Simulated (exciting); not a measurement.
# Electron–core-hole interaction in the F K spectrum of PbBrF, part 2 of 2

Aim: the F K absorption edge of PbBrF with the electron–hole interaction treated explicitly, and what each term of the kernel does.

exciting sodium; X-ray absorption, core-level Bethe-Salpeter equation, exchange and statically screened direct term, Tamm-Dancoff, all-electron LAPW+lo LDA.

So far. Step 5 (Independent particles): Maxima (height): 2.9 eV (0.64), 7.8 eV (0.23), 9.9 eV (0.18), 11.8 eV (0.17) and 15.5 eV (0.21). The spectrum differs from the singlet run by 82 % r.m.s. Moving the earlier curve by +2.0 eV leaves 32 %. The highest maximum lies at 2.9 eV (0.64), against 0.4 eV (1.00). Step 6 (Exchange alone): Maxima (height): 3.0 eV (0.64), 7.8 eV (0.23), 9.9 eV (0.18), 11.8 eV (0.17) and 15.5 eV (0.22). Against the independent-particle run the r.m.s. difference is 2 %.

The database entry behind the starting cell is an old determination (1932), so it need not match the best structure at ambient conditions.

## (7) Coarser mesh

Changed against the first singlet run: k mesh from 3×3×2 to 2×2×1.

File input.xml:

```
<input>
  <title>PbBrF</title>
  <structure speciespath="." autormt="false" epslat="1.0e-5">
    <crystal>
      <basevect>7.8990551995 0.0000000000 0.0000000000</basevect>
      <basevect>0.0000000000 7.8990551995 0.0000000000</basevect>
      <basevect>0.0000000000 0.0000000000 14.3430212833</basevect>
    </crystal>
    <species speciesfile="Pb.xml" rmt="2.300">
      <atom coord="0.5000000000 0.0000000000 0.8050000000"/>
      <atom coord="0.0000000000 0.5000000000 0.1950000000"/>
    </species>
    <species speciesfile="Br.xml" rmt="2.300">
      <atom coord="0.5000000000 0.0000000000 0.3500000000"/>
      <atom coord="0.0000000000 0.5000000000 0.6500000000"/>
    </species>
    <species speciesfile="F.xml" rmt="2.300">
      <atom coord="0.0000000000 0.0000000000 0.0000000000"/>
      <atom coord="0.5000000000 0.5000000000 0.0000000000"/>
    </species>
  </structure>
  <groundstate do="skip" xctype="LDA_PW" ngridk="4 4 2" rgkmax="7" gmaxvr="14" nempty="8" swidth="0.001" maxscl="100" epsengy="1e-5"/>
  <xs xstype="BSE" ngridk="2 2 1" ngridq="2 2 1" vkloff="0.097 0.273 0.493" rgkmax="7" nempty="48" gqmax="3" lmaxapwwf="5" lmaxemat="2" broad="0.01654" tevout="true">
    <energywindow intv="23.502 25.119" points="439"/>
    <screening screentype="full" nempty="79"/>
    <BSE xas="true" xasspecies="3" xasatom="1" xasedge="K" bsetype="singlet" nstlxas="1 44"/>
    <qpointset>
      <qpoint>0 0 0</qpoint>
    </qpointset>
    <plan>
      <doonly task="xsgeneigvec"/>
      <doonly task="writepmatxs"/>
      <doonly task="scrgeneigvec"/>
      <doonly task="scrwritepmat"/>
      <doonly task="screen"/>
      <doonly task="scrcoulint"/>
      <doonly task="exccoulint"/>
    </plan>
  </xs>
</input>
```

File input.xml for the last start (plan only):

```
  <plan>
    <doonly task="bse"/>
  </plan>
```

On the command line:

```sh
OMP_NUM_THREADS=1 mpirun -n 4 exciting
OMP_NUM_THREADS=4 exciting
```

Numbers of over 12 decimals in the logs are rounded to 6 here.

The log of the run:

```text
| EXCITING SODIUM started for task xsgeneigvec ( 301)                          =
One-shot GS runs for BSE calculations
One-shot GS runs for k+qmt/2 grids
Info(xsgeneigvec): Generating eigenvectors for Q-point      1
Info(xsgeneigvec): Generation of eigenvectors finished
| EXCITING SODIUM started for task writepmatxs ( 320)                          =
Info(writepmatxs): Momentum matrix elements finished
| EXCITING SODIUM started for task scrgeneigvec ( 401)                         =
One-shot GS runs for BSE calculations
One-shot GS runs for k+qmt/2 grids
[...]
Info(setup_bse_block): Setting up RR part of hamiltonian
Info(setup_bse_block): Singlet spin state
Info(bse): Diagonalizing RR Hamiltonian (TDA)
Info(bse): Invoking Lapack routine ZHEEVR
       352 eigen solutions found in the interval:
         i1=       1 i2=     352
Info(bse): Writing excition energies and oscillator strengths to text file.
Info(makespectrum_dist): Making spectrum using formula for coupling with time reversed AR basis.
Info(makespectrum_dist): Using formalism for vanishing momentum transfer.
Info(writederived): Writing quantities derived from the macroscopic dielectric function.
Info(bselauncher): Spectrum finished for iqmt=  1
Info(bselauncher): All done for BSE type singlet
```

Run time: 4.3 min. Hardware: 4 MPI ranks of Intel Xeon at 2.50GHz (Skylake/Cascade Lake), shared host.

Wall time by task: xsgeneigvec 14 s, writepmatxs 12 s, scrgeneigvec 7.5 s, scrwritepmat 11 s, screen 37 s, scrcoulint 30 s, exccoulint 2.4 min, bse 2.6 s.

These settings are cheaper. The spectrum differs from the singlet run by 25 % r.m.s. The highest maximum lies at 0.1 eV (0.80), against 0.4 eV (1.00). The first bright state moves from 0.18 to -0.59 eV. The lowest bare transition of this run lies at 0.37 eV, against 0.60. A coarse mesh samples few band energies, and it inflates the long-range part of the attraction.

```
E (eV)  first run  this run
  -4.0       0.02      0.02
  -3.0       0.02      0.03
  -2.0       0.05      0.05
  -1.0       0.11      0.16
   0.0       0.58      0.77
   1.0       0.72      0.66
   2.0       0.38      0.43
   3.0       0.18      0.17
   4.0       0.07      0.07
   5.0       0.07      0.06
   6.0       0.21      0.13
   7.0       0.22      0.19
   8.0       0.12      0.19
   9.0       0.16      0.19
  10.0       0.15      0.19
  11.0       0.15      0.13
  12.0       0.14      0.14
  13.0       0.13      0.10
  14.0       0.17      0.12
  15.0       0.14      0.12
  16.0       0.11      0.15
  17.0       0.08      0.13
  18.0       0.08      0.10
  19.0       0.10      0.09
```

## (8) From independent particles to the full kernel

```
  level  curve passes 0.15 (eV)  highest maximum (eV)  its height
     IP                     0.8                   2.9        0.64
    RPA                     0.8                   3.0        0.64
singlet                    -0.7                   0.4        1.00
```

```
E (eV)    IP   RPA  singlet
  -3.0  0.01  0.01     0.02
  -2.0  0.02  0.02     0.05
  -1.0  0.03  0.03     0.11
   0.0  0.06  0.05     0.58
   1.0  0.22  0.21     0.72
   2.0  0.44  0.42     0.38
   3.0  0.64  0.64     0.18
   4.0  0.27  0.28     0.07
   5.0  0.08  0.09     0.07
   6.0  0.08  0.08     0.21
   7.0  0.17  0.17     0.22
   8.0  0.23  0.23     0.12
   9.0  0.14  0.14     0.16
  10.0  0.18  0.18     0.15
  11.0  0.16  0.16     0.15
  12.0  0.17  0.17     0.14
  13.0  0.16  0.16     0.13
  14.0  0.16  0.16     0.17
  15.0  0.20  0.20     0.14
  16.0  0.18  0.19     0.11
  17.0  0.14  0.14     0.08
  18.0  0.10  0.11     0.08
  19.0  0.11  0.11     0.10
```

## (9) Summary of results

```yaml
absorber_and_edge: F K, atom 5
surroundings: 4 Pb at 2.56 Å (tetrahedral, site symmetry -4m2)
first_bright_state: 0.18 eV from the Kohn–Sham onset, on this mesh
highest_maximum: 0.4 eV
cost_of_the_bse_run: 20 min on 4 MPI ranks of Intel Xeon at 2.50GHz (Skylake/Cascade Lake), shared host; the last task ran on as many threads
```

In words: Is a core exciton bound? Undecided on this mesh: the first bright state (over 5 % of the brightest) lies at 0.18 eV from the Kohn–Sham onset and at -0.42 eV from the lowest bare transition of its own mesh; weaker or dark states reach down to -0.19 eV. Exchange alone changes the independent-particle spectrum by 1.8 % r.m.s. Binding energies aren't converged on 18 k points, and fine structure above the first lines is partly noise of the mesh. Exchange and the short-range direct term aren't converged in the kernel cutoff. The zero comes from the unshifted 4×4×2 ground-state mesh; it is exact only where the band minimum lies on that mesh. The Kohn–Sham onset, 652 eV, is no photon energy: the scale needs a rigid shift. No quasiparticle correction widens the gap or stretches the bands. Vibrations and energy-dependent lifetimes are left out. The structure is a published determination, not relaxed.

[Banner, clock and machine lines of the logs are left out without a mark of their own.]

[Logs are printed without paths, hosts, clocks, repeated set-up lines and the standing remarks that a program may print on its own settings, such as how far it seeks lower states.]

[Hosts, paths, dates, database ids (printed as entryN), source tags and the programs' standing remarks are cut or masked in the printed files.]
